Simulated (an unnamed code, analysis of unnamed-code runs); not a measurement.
# SrAl2S4 (Cccm): the host for defect calculations

Aim: the runs on the perfect crystal SrAl2S4 (Cccm) that a defect calculation needs first.

Calculated with the unnamed code; plane-wave PAW DFT, PBEsol; single point of the host's primitive cell on a dense mesh, in the first sound run; inputs show where later runs differ.

This is a report of a sequence of runs, with most program output left out.

## Step 1: The starting structure

It takes space group Cccm (No. 66, orthorhombic). Conventional cell: a = 5.917 Å, b = 10.367 Å, c = 10.415 Å, α = 90.00°, β = 90.00°, γ = 90.00°. Nearest to Sr lie 8 S at 3.07 to 3.11 Å. Nearest to Al lie 4 S at 2.25 to 2.29 Å. S has 2 Al at 2.25 to 2.29 Å and 2 Sr at 3.07 Å nearest. Nearest to S lie 2 Al at 2.27 Å and 2 Sr at 3.11 Å. Farther neighbours and most contacts between anions are not listed.

## Step 2: Primitive cell on a dense mesh

A dense mesh gives the host's converged energy, against which the supercell's sampling is tested.

Input file dense/input.yaml:

```yaml
crystal:
  lattice:
    - [2.9585428158, -5.1834085452, 0.0]
    - [2.9585428158, 5.1834085452, 0.0]
    - [0.0, 0.0, 10.4147745214]
  atoms:
    - { symbol: Sr, position: [0.5, 0.5, 0.25] }
    - { symbol: Sr, position: [0.5, 0.5, 0.75] }
    - { symbol: Al, position: [0.7627812155, 0.2396273629, 0.0] }
    - { symbol: Al, position: [0.2372187845, 0.7603726371, 0.0] }
    - { symbol: Al, position: [0.7603726371, 0.2372187845, 0.5] }
    - { symbol: Al, position: [0.2396273629, 0.7627812155, 0.5] }
    - { symbol: S, position: [0.3527276936, 0.1821343324, 0.0] }
    - { symbol: S, position: [0.6472723064, 0.8178656676, 0.0] }
    - { symbol: S, position: [0.8178656676, 0.6472723064, 0.5] }
    - { symbol: S, position: [0.1821343324, 0.3527276936, 0.5] }
    - { symbol: S, position: [0.5, 0.0, 0.3348619159] }
    - { symbol: S, position: [0.0, 0.5, 0.1651380841] }
    - { symbol: S, position: [0.5, 0.0, 0.6651380841] }
    - { symbol: S, position: [0.0, 0.5, 0.8348619159] }
basis:
  ecutwfc: 700
  xc_grid: 2
hamiltonian:
  xc: pbesol
kpoints:
  mp_grid: { grid: [6, 6, 3] }
scf:
  occupations: { method: fermi_dirac, width: 0.01 }
  max_iter: 80
```

The run is started by

```sh
> dft run input.yaml --threads 4 --pin off --max-ram 7536MiB --backend cpu --events-out ev --progress --plain --runs-dir out
```

Run time: 5.3 s. Hardware: 4 threads of AMD EPYC 9R45, shared host; peak memory 1.7 GiB.

## Step 3: Self-consistent run

This step: plane-wave PAW DFT, PBEsol; single point of the defect-free supercell, a test of its k-points (unnamed code).

System of this step: SrAl2S4 (Cccm). The cell holds 56 atoms: 8 Sr, 16 Al and 32 S. Its edges and angles: a = 14.695 Å, b = 11.978 Å, c = 11.937 Å, α = 75.8°, β = 52.2°, γ = 52.0°.

Input file pristine.sampling/input.yaml:

```yaml
crystal:
  lattice:
    - [0.0, 10.3668170904, 10.4147745214]
    - [5.9170856315, 0.0, 10.4147745214]
    - [5.9170856315, 10.3668170904, 0.0]
  atoms:
    - { symbol: Sr, position: [0.375, 0.875, 0.125] }
    - { symbol: Sr, position: [0.375, 0.875, 0.625] }
    - { symbol: Sr, position: [0.875, 0.375, 0.125] }
    - { symbol: Sr, position: [0.875, 0.375, 0.625] }
    - { symbol: Sr, position: [0.125, 0.625, 0.375] }
    - { symbol: Sr, position: [0.125, 0.625, 0.875] }
    - { symbol: Sr, position: [0.625, 0.125, 0.375] }
    - { symbol: Sr, position: [0.625, 0.125, 0.875] }
[... 44 atom lines left out ...]
    - { symbol: S, position: [0.4174309579, 0.4174309579, 0.3325690421] }
    - { symbol: S, position: [0.4174309579, 0.4174309579, 0.8325690421] }
    - { symbol: S, position: [0.9174309579, 0.9174309579, 0.3325690421] }
    - { symbol: S, position: [0.9174309579, 0.9174309579, 0.8325690421] }
basis:
  ecutwfc: 700
  xc_grid: 2
hamiltonian:
  xc: pbesol
kpoints:
  mp_grid: { grid: [1, 1, 1] }
scf:
  occupations: { method: fermi_dirac, width: 0.01 }
  max_iter: 80
```

Run time: 5.1 s. Hardware: 4 threads; peak memory 2.5 GiB; 17 s of CPU time.

Numbers from this step:

- energy over dense mesh: 0.004652 eV/atom

## Step 4: Defect free supercell relaxed from its symmetric sites

This cell, the one that will hold the defects, is built from the relaxed host. Its coarser k-points can move the atoms a little, so it is relaxed from the symmetric sites, as the reference for the test of stability.

This step: plane-wave PAW DFT, PBEsol; relaxation of the defect-free supercell from its symmetric sites (unnamed code).

pristine.symmetric/input.yaml, as its differences from pristine.sampling/input.yaml of step 3:

```diff
@@ -72 +72,12 @@
   max_iter: 80
+output:
+  forces: true
+relax:
+  f_tol: 0.01
+  max_steps: 60
+  escape_saddle: false
+checkpoint:
+  write: "../pristine.symmetric.run"
+  compress: false
+  write_wavefunctions: false
+  write_every: 100000
```

Run time: 7.6 s. Hardware: 4 threads; peak memory 2.5 GiB.

No atom moved by 0.005 Å in the relaxation.

## Step 5: Defect free supercell relaxed from displaced atoms

This step: plane-wave PAW DFT, PBEsol; relaxation of the defect-free supercell from random displacements, a test of the host's stability (unnamed code).

pristine.rattled/input.yaml, as its differences from pristine.symmetric/input.yaml of step 4:

```diff
@@ -76,6 +76,6 @@
   f_tol: 0.01
-  max_steps: 60
-  escape_saddle: false
+  max_steps: 120
+  random_displacement: { amplitude: 0.08, seed: 57 }
 checkpoint:
-  write: "../pristine.symmetric.run"
+  write: "../pristine.rattled.run"
   compress: false
```

Wall time 16 s (4 threads); peak memory 2.5 GiB; 58 s of CPU time.

Step by step:

```
step  energy less that of the first step (eV)  largest force component (eV/Å)
   1                                   0.0000                          1.4833
   2                                  -0.9270                          0.5530
   3                                  -1.2047                          0.0690
   4                                  -1.2086                          0.0042
   5                                  -1.2086                          0.0042
```

The relaxation ends 22 meV an atom lower than the displaced start, with a largest force component of 0.0042 eV/Å.

## Step 6: Results

```yaml
supercell_relaxed_in_its_symmetry_less_the_displaced_and_relaxed_one: 0.000 eV
energy_an_atom_at_the_zone_centre_alone_less_that_on_the_dense_mesh: 0.005 eV
```

What this shows: Step 5: The energy fell by 1.209 eV from the randomly displaced start; the atoms end within 0.005 Å of the sites as typed, once the mean shift is taken out. The displaced cell ends within 0.01 eV of the symmetric one relaxed in its symmetry, so no lower structure shows in this supercell. All at zero temperature.

[Logs are printed without paths, hosts, clocks, repeated set-up lines and the standing remarks that a program may print on its own settings, such as how far it seeks lower states.]

[Hosts, paths, dates, database ids (printed as entryN), source tags and the programs' standing remarks are cut or masked in the printed files.]

[Runs of the host that timed out are not shown.]

[For some hosts the program warned that the k-mesh of the response run may be too coarse for force constants and the static dielectric constant; such warnings are not always shown.]
